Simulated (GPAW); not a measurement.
# C: what the settings do to the optical spectrum

Aim: to see which settings the spectrum of C depends on, and what each costs.

Main program and level: GPAW 26.7.0; DFT, LDA, plane-wave PAW (GPAW data sets), scalar-relativistic, RPA, optical limit.

Most raw output is cut from this account.

**1. Starting point**

It takes space group Fd-3m (No. 227, cubic). The conventional cell has a = 3.567 Å, b = 3.567 Å, c = 3.567 Å, α = 90.00°, β = 90.00°, γ = 90.00°. Nearest to C lie 4 C at 1.54 Å.

Structure file:

```
C
1.0
     0.00000    1.78337    1.78337
     1.78337    0.00000    1.78337
     1.78337    1.78337    0.00000
C
2
Direct
  0.75000 0.75000 0.75000
  0.50000 0.50000 0.50000
```

**2. Ground state**

The self-consistent density comes first; it also tells whether there is a gap, which decides the occupations and the need for a Drude term.

This step: DFT, LDA, plane-wave PAW (GPAW data sets), scalar-relativistic, ground state (GPAW 26.7.0).

File gs.py:

```python
from ase import Atoms
from ase.dft.bandgap import bandgap
from gpaw import GPAW, PW, FermiDirac

atoms = Atoms(['C', 'C'],
              cell=[[0.000000000000, 1.783370000000, 1.783370000000],
                    [1.783370000000, 0.000000000000, 1.783370000000],
                    [1.783370000000, 1.783370000000, 0.000000000000]],
              scaled_positions=[[0.750000000000, 0.750000000000, 0.750000000000],
                                [0.500000000000, 0.500000000000, 0.500000000000]],
              pbc=[True, True, True])
atoms.calc = GPAW(mode=PW(500), xc='LDA', kpts={'size': (11, 11, 11), 'gamma': True},
                  occupations=FermiDirac(0.05), maxiter=150, txt='gs.txt')
print('energy (eV)', atoms.get_potential_energy())
print('Fermi level (eV)', atoms.calc.get_fermi_level())
print('valence electrons', atoms.calc.get_number_of_electrons())
print('gap (eV)', bandgap(atoms.calc, output=None)[0])
print('direct gap (eV)', bandgap(atoms.calc, direct=True, output=None)[0])
atoms.calc.write('gs.gpw')
```

Run with:

```sh
OMP_NUM_THREADS=1 python gs.py
```

The job ended after 4.3 s (1 thread of Arm Neoverse V2, shared host; peak memory 0.12 GiB).

Numbers from this step:

- energy: -20.25 eV
- Fermi energy: 13.58 eV
- gap on the k-mesh: 4.095 eV
- direct gap on the mesh: 5.545 eV
- electrons: 8

There is a gap, 4.10 eV on this mesh (points off the mesh can give less), so no carriers' term is needed.

**3. Bands for the response**

The response needs many more empty bands than the density does.

This step: DFT, LDA, plane-wave PAW (GPAW data sets), scalar-relativistic, bands at fixed density (GPAW 26.7.0).

File nscf.py:

```python
from ase.dft.bandgap import bandgap
from gpaw import GPAW, FermiDirac

calc = GPAW('gs.gpw').fixed_density(kpts={'size': (18, 18, 18), 'gamma': True}, nbands=19, convergence={'bands': 13},
                                    occupations=FermiDirac(0.001), txt='nscf.txt')
print('gap (eV)', bandgap(calc, output=None)[0])
print('direct gap (eV)', bandgap(calc, direct=True, output=None)[0])
print('top band over the Fermi level (eV)', min(calc.get_eigenvalues(kpt=k)[12] for k in range(len(calc.get_ibz_k_points()))) - calc.get_fermi_level())
calc.write('full.gpw', mode='all')
```

Run with:

```sh
OMP_NUM_THREADS=1 python nscf.py
```

Run time: 15 s. Hardware: 1 thread; peak memory 0.15 GiB.

Numbers from this step:

| Property | Result |
| --- | --- |
| gap on the k-mesh | 4.112 eV |

**4. Dielectric function, RPA**

Local fields let the induced charge screen the field inside the cell, which as a rule lowers ε, most along directions where the density is uneven.

This step: DFT, LDA, plane-wave PAW (GPAW data sets), scalar-relativistic, RPA, optical limit (GPAW 26.7.0).

File df.py:

```python
from gpaw.response.df import DielectricFunction

df = DielectricFunction('full.gpw', frequencies={'type': 'nonlinear', 'domega0': 0.03, 'omega2': 8},
                        ecut=80,
                        eta=0.1,
                        nbands=13,
                        txt='df.txt')
for direction in ['x']:
    df.get_dielectric_function(xc='RPA', direction=direction, filename=f'df_{direction}.csv')
```

Run with:

```sh
OMP_NUM_THREADS=1 python df.py
```

Elapsed: 2.9 s, on 1 thread; peak memory 0.16 GiB.

Numbers from this step:

| Property | Result |
| --- | --- |
| electronic dielectric constant ε∞, mean over x, y and z (by symmetry where fewer were run) | 5.809 |
| main peak of Im epsilon, first axis | 11.58 eV |

The Im ε, E ∥ x has structure finer than the step of the table below, so its rows give means over 1 eV, whole bins alone (the curve runs from 0 to 25.0 eV). Peaks (eV: height): 11.0: 22.4, 11.6: 24.9, 13.2: 9.80.

Values under the direct gap are tails of Lorentzian lines. Table of Im ε, E ∥ x by photon energy; means over each step:

```
photon energy (eV)  Im ε, E ∥ x
                 1      0.00906
                 2       0.0197
                 3       0.0345
                 4       0.0611
                 5        0.177
                 6         1.63
                 7         2.96
                 8         3.81
                 9         5.06
                10         7.58
                11         17.7
                12         12.4
                13         7.87
                14         5.48
                15         4.03
                16         3.93
                17         2.26
                18         1.94
                19         1.45
                20        0.894
                21         1.06
                22         1.06
                23         1.03
                24        0.981
```

**5. Long-range kernel, α = 0.35 with scissors of 1 eV**

The long-range kernel −α/q² adds an attraction of electron and hole with one typed parameter; it suits continuum excitons, not bound series.

This step: DFT, LDA, plane-wave PAW (GPAW data sets), scalar-relativistic, linear-response TDDFT with the long-range kernel, α = 0.35, optical limit (GPAW 26.7.0).

df.py: that of step 4 with these lines changed.

```diff
@@ -6,4 +6,5 @@
                         nbands=13,
+                        eshift=1,
                         txt='df.txt')
 for direction in ['x']:
-    df.get_dielectric_function(xc='RPA', direction=direction, filename=f'df_{direction}.csv')
+    df.get_dielectric_function(xc='LR0.35', direction=direction, filename=f'df_{direction}.csv')
```

Run with:

```sh
OMP_NUM_THREADS=1 python df.py
```

It took 2.9 s on 1 thread; peak memory 0.16 GiB.

Read-outs, printed or worked out from the files:

| Property | Result |
| --- | --- |
| electronic dielectric constant ε∞, mean over x, y and z (by symmetry where fewer were run) | 6.036 |
| main peak of Im epsilon, first axis | 11.79 eV |

The Im ε has structure finer than the step of the table below, so its rows give means over 1 eV, whole bins alone (the curve runs from 0 to 25.0 eV). Peaks (eV: height): base run 11.0: 22.4, 11.6: 24.9, 13.2: 9.80; long-range kernel, α = 0.35 with scissors of 1 eV 11.8: 26.3.

The runs together. The Im ε by photon energy; means over each step:

```
photon energy (eV)  base run  long-range kernel, α = 0.35 with scissors of 1 eV
                 1   0.00906                                            0.00866
                 2    0.0197                                             0.0185
                 3    0.0345                                             0.0314
                 4    0.0611                                             0.0511
                 5     0.177                                             0.0894
                 6      1.63                                              0.272
                 7      2.96                                               2.65
                 8      3.81                                               4.67
                 9      5.06                                               6.01
                10      7.58                                               8.29
                11      17.7                                               13.5
                12      12.4                                               20.4
                13      7.87                                               7.67
                14      5.48                                               6.35
                15      4.03                                               4.11
                16      3.93                                               3.34
                17      2.26                                               3.17
                18      1.94                                               1.86
                19      1.45                                               1.66
                20     0.894                                               1.24
                21      1.06                                              0.796
                22      1.06                                              0.972
                23      1.03                                              0.976
                24     0.981                                              0.950
```

ε∞ goes from 5.81 to 6.04 and the main peak goes from 11.6 to 11.8 eV, at about the same cost with the bands' step included (this step alone took 2.9 s, against 2.9 s). Kernel and scissors change together here, so their effects are mixed.

**6. Bootstrap kernel with scissors of 0.5 eV**

The bootstrap kernel takes its long-range strength from the dielectric function itself, with no typed parameter.

This step: DFT, LDA, plane-wave PAW (GPAW data sets), scalar-relativistic, linear-response TDDFT with the bootstrap kernel, optical limit (GPAW 26.7.0).

File df.py:

```python
from gpaw.response.df import DielectricFunction

df = DielectricFunction('full.gpw', frequencies={'type': 'nonlinear', 'domega0': 0.03, 'omega2': 8},
                        ecut=80,
                        eta=0.1,
                        nbands=13,
                        eshift=0.5,
                        txt='df.txt')
for direction in ['x']:
    df.get_dielectric_function(xc='Bootstrap', direction=direction, filename=f'df_{direction}.csv')
```

Run with:

```sh
OMP_NUM_THREADS=1 python df.py
```

Wall time 2.9 s (1 thread); peak memory 0.16 GiB.

Numbers from this step:

| Property | Result |
| --- | --- |
| electronic dielectric constant ε∞, mean over x, y and z (by symmetry where fewer were run) | 6.430 |
| main peak of Im epsilon, first axis | 11.23 eV |

The Im ε has structure finer than the step of the table below, so its rows give means over 0.5 eV, whole bins alone (the curve runs from 0 to 25.0 eV). Peaks (eV: height): base run 10.95: 22.4, 11.56: 24.9, 13.17: 9.80; bootstrap kernel with scissors of 0.5 eV 11.25: 26.3.

The runs together. Table of Im ε by photon energy; means over each step:

```csv
photon energy (eV),base run,bootstrap kernel with scissors of 0.5 eV
0.5,0.00442,0.00526
1.0,0.00901,0.0107
1.5,0.0140,0.0166
2.0,0.0196,0.0232
2.5,0.0261,0.0309
3.0,0.0342,0.0402
3.5,0.0448,0.0522
4.0,0.0600,0.0685
4.5,0.0850,0.0926
5.0,0.143,0.134
5.5,0.517,0.235
6.0,1.80,0.928
6.5,2.69,3.19
7.0,2.79,4.75
7.5,3.44,4.83
8.0,3.78,5.95
8.5,4.27,6.62
9.0,4.98,7.66
9.5,5.90,8.79
10.0,7.64,11.3
10.5,10.9,14.3
11.0,19.3,22.0
11.5,20.7,19.4
12.0,10.2,13.6
12.5,6.59,5.68
13.0,8.61,4.92
13.5,7.67,6.86
14.0,5.16,5.35
14.5,4.04,3.71
15.0,4.07,3.06
15.5,4.28,3.29
16.0,4.12,3.43
16.5,2.85,3.18
17.0,2.19,2.18
17.5,1.91,1.76
18.0,1.93,1.55
18.5,1.95,1.63
19.0,1.36,1.61
19.5,1.15,1.14
20.0,0.808,0.966
20.5,0.979,0.710
21.0,1.04,0.870
21.5,1.19,0.941
22.0,1.06,1.07
22.5,1.00,0.945
23.0,1.03,0.914
23.5,1.07,0.940
24.0,0.951,0.974
24.5,0.863,0.867
```

ε∞ goes from 5.81 to 6.43 and the main peak goes from 11.6 to 11.2 eV, at about the same cost with the bands' step included (this step alone took 2.9 s, against 2.9 s). Kernel and scissors change together here, so their effects are mixed.

**7. A changed input**

In this try the input is made faulty on purpose, to show what that does.

This step: DFT, LDA, plane-wave PAW (GPAW data sets), scalar-relativistic, RPA, optical limit (GPAW 26.7.0).

File df.py:

```python
from gpaw.response.df import DielectricFunction

df = DielectricFunction('full.gpw', frequencies={'type': 'nonlinear', 'domega0': 0.03, 'omega2': 8},
                        ecut=80,
                        eta=0.1,
                        nbands=13,
                        txt='df.txt')
for direction in ['w']:
    df.get_dielectric_function(xc='RPA', direction=direction, filename=f'df_{direction}.csv')
```

Run with:

```sh
OMP_NUM_THREADS=1 python df.py
```

Elapsed: 3.1 s, on 1 thread; peak memory 0.16 GiB.

The run ended with an error.

The fault put into the input: a direction that is no axis.

The cure is to go back to the base run's input.

**8. Scissors of 1 eV**

A scissors shift moves all empty bands up rigidly, as a cheap stand-in for the quasiparticle correction.

df.py: that of step 7 with these lines changed.

```diff
@@ -6,4 +6,5 @@
                         nbands=13,
+                        eshift=1,
                         txt='df.txt')
-for direction in ['w']:
+for direction in ['x']:
     df.get_dielectric_function(xc='RPA', direction=direction, filename=f'df_{direction}.csv')
```

Run with:

```sh
OMP_NUM_THREADS=1 python df.py
```

Run time: 2.9 s. Hardware: 1 thread; peak memory 0.16 GiB.

This step gave:

```
electronic dielectric constant ε∞, mean over x, y and z (by symmetry where fewer were run) : 5.414
main peak of Im epsilon, first axis                                                        : 12.58 eV
```

The Im ε has structure finer than the step of the table below, so its rows give means over 1 eV, whole bins alone (the curve runs from 0 to 25.0 eV). Peaks (eV: height): base run 11.0: 22.4, 11.6: 24.9, 13.2: 9.80; scissors of 1 eV 11.9: 22.1, 12.6: 25.2, 14.1: 9.72.

The runs together. The Im ε by photon energy; means over each step:

| photon energy (eV) | base run | scissors of 1 eV |
| --- | --- | --- |
| 1 | 0.00906 | 0.00663 |
| 2 | 0.0197 | 0.0141 |
| 3 | 0.0345 | 0.0236 |
| 4 | 0.0611 | 0.0377 |
| 5 | 0.177 | 0.0637 |
| 6 | 1.63 | 0.179 |
| 7 | 2.96 | 1.64 |
| 8 | 3.81 | 2.97 |
| 9 | 5.06 | 3.82 |
| 10 | 7.58 | 5.06 |
| 11 | 17.7 | 7.60 |
| 12 | 12.4 | 17.6 |
| 13 | 7.87 | 12.5 |
| 14 | 5.48 | 7.88 |
| 15 | 4.03 | 5.49 |
| 16 | 3.93 | 4.03 |
| 17 | 2.26 | 3.93 |
| 18 | 1.94 | 2.26 |
| 19 | 1.45 | 1.93 |
| 20 | 0.894 | 1.45 |
| 21 | 1.06 | 0.896 |
| 22 | 1.06 | 1.06 |
| 23 | 1.03 | 1.07 |
| 24 | 0.981 | 1.03 |

ε∞ goes from 5.81 to 5.41 and the main peak goes from 11.6 to 12.6 eV, at about the same cost with the bands' step included (this step alone took 2.9 s, against 2.9 s).

**9. Fewer bands**

The geometry of step 4 again, with the band count changed.

How many empty bands does the window need?

df.py: that of step 8 with these lines changed.

```diff
@@ -5,4 +5,3 @@
                         eta=0.1,
-                        nbands=13,
-                        eshift=1,
+                        nbands=7,
                         txt='df.txt')
```

Run with:

```sh
OMP_NUM_THREADS=1 python df.py
```

Wall time 2.3 s (1 thread); peak memory 0.16 GiB.

Read-outs, printed or worked out from the files:

```
electronic dielectric constant ε∞, mean over x, y and z (by symmetry where fewer were run) : 5.473
main peak of Im epsilon, first axis                                                        : 11.59 eV
```

The runs together. The Im ε by photon energy; read off at these points:

```csv
photon energy (eV),base run,fewer bands
0.0,0,0
1.0,0.00900,0.00887
2.0,0.0195,0.0193
3.0,0.0341,0.0337
4.0,0.0596,0.0591
5.0,0.137,0.136
6.0,2.11,2.11
7.0,2.87,2.88
8.0,3.92,3.92
9.0,4.97,4.97
10.0,8.03,8.03
11.0,21.9,21.9
11.6,24.6,24.8
12.0,9.16,9.27
13.0,8.93,8.99
13.2,9.58,9.66
14.0,4.97,4.82
15.0,4.25,3.71
16.0,4.29,3.46
17.0,2.13,1.70
18.0,1.86,-
19.0,1.27,-
20.0,0.776,-
21.0,1.02,-
22.0,1.05,-
23.0,1.06,-
24.0,0.913,-
```

ε∞ goes from 5.81 to 5.47 and the main peak stays at 11.6 eV, at about the same cost with the bands' step included (this step alone took 2.3 s, against 2.9 s).

**10. Cost and result**

Missteps, static runs and runs along another axis are left out of this table.

Times include the step that made the bands; memory is that of the last step alone.

Times are for 1 thread of Arm Neoverse V2, shared host. The series side by side:

```
no.                                                run  electronic dielectric constant ε∞, mean over x, y and z (by symmetry where fewer were run)  main peak of Im epsilon, first axis (eV)  time  memory (GiB)
  1                           dielectric function, RPA                                                                                       5.809                                     11.58  18 s          0.16
  2  long-range kernel, α = 0.35 with scissors of 1 eV                                                                                       6.036                                     11.79  18 s          0.16
  3           bootstrap kernel with scissors of 0.5 eV                                                                                       6.430                                     11.23  18 s          0.16
  4                                   scissors of 1 eV                                                                                       5.414                                     12.58  18 s          0.16
  5                                        fewer bands                                                                                       5.473                                     11.59  18 s          0.16
```

**11. Results**

| Item | Value |
| --- | --- |
| electronic dielectric constant ε∞, mean over x, y and z (by symmetry where fewer were run) (RPA) | 5.81 |
| main peak of Im epsilon, first axis | 11.6 eV |

**Reading.** ε∞, missteps apart, moves most in “bootstrap kernel with scissors of 0.5 eV” (+11 %), “scissors of 1 eV” (-7 %) and “fewer bands” (-6 %). On the mesh the gap is 4.11 eV and the least direct gap 5.55 eV, so on this mesh the band edges lie at different points. Across the runs of step 10 the electronic dielectric constant ε∞, mean over x, y and z (by symmetry where fewer were run) runs from 5.41 (scissors of 1 eV) to 6.43 (bootstrap kernel with scissors of 0.5 eV). In the base spectrum excitons and phonon-assisted transitions are missing; LDA gaps are as a rule too small, which pulls the onset down and ε∞ up. Long-range and bootstrap kernels model the attraction of electron and hole only roughly. The sum runs over mesh points, so small or evenly spaced maxima can still be ripples of the mesh.

[Machine, clock and banner lines and Python warnings are left out of the logs.]

[Logs are printed without paths, hosts, clocks, repeated set-up lines and the standing remarks that a program may print on its own settings, such as how far it seeks lower states.]

[Hosts, paths, dates, database ids (printed as entryN), source tags and the programs' standing remarks are cut or masked in the printed files.]
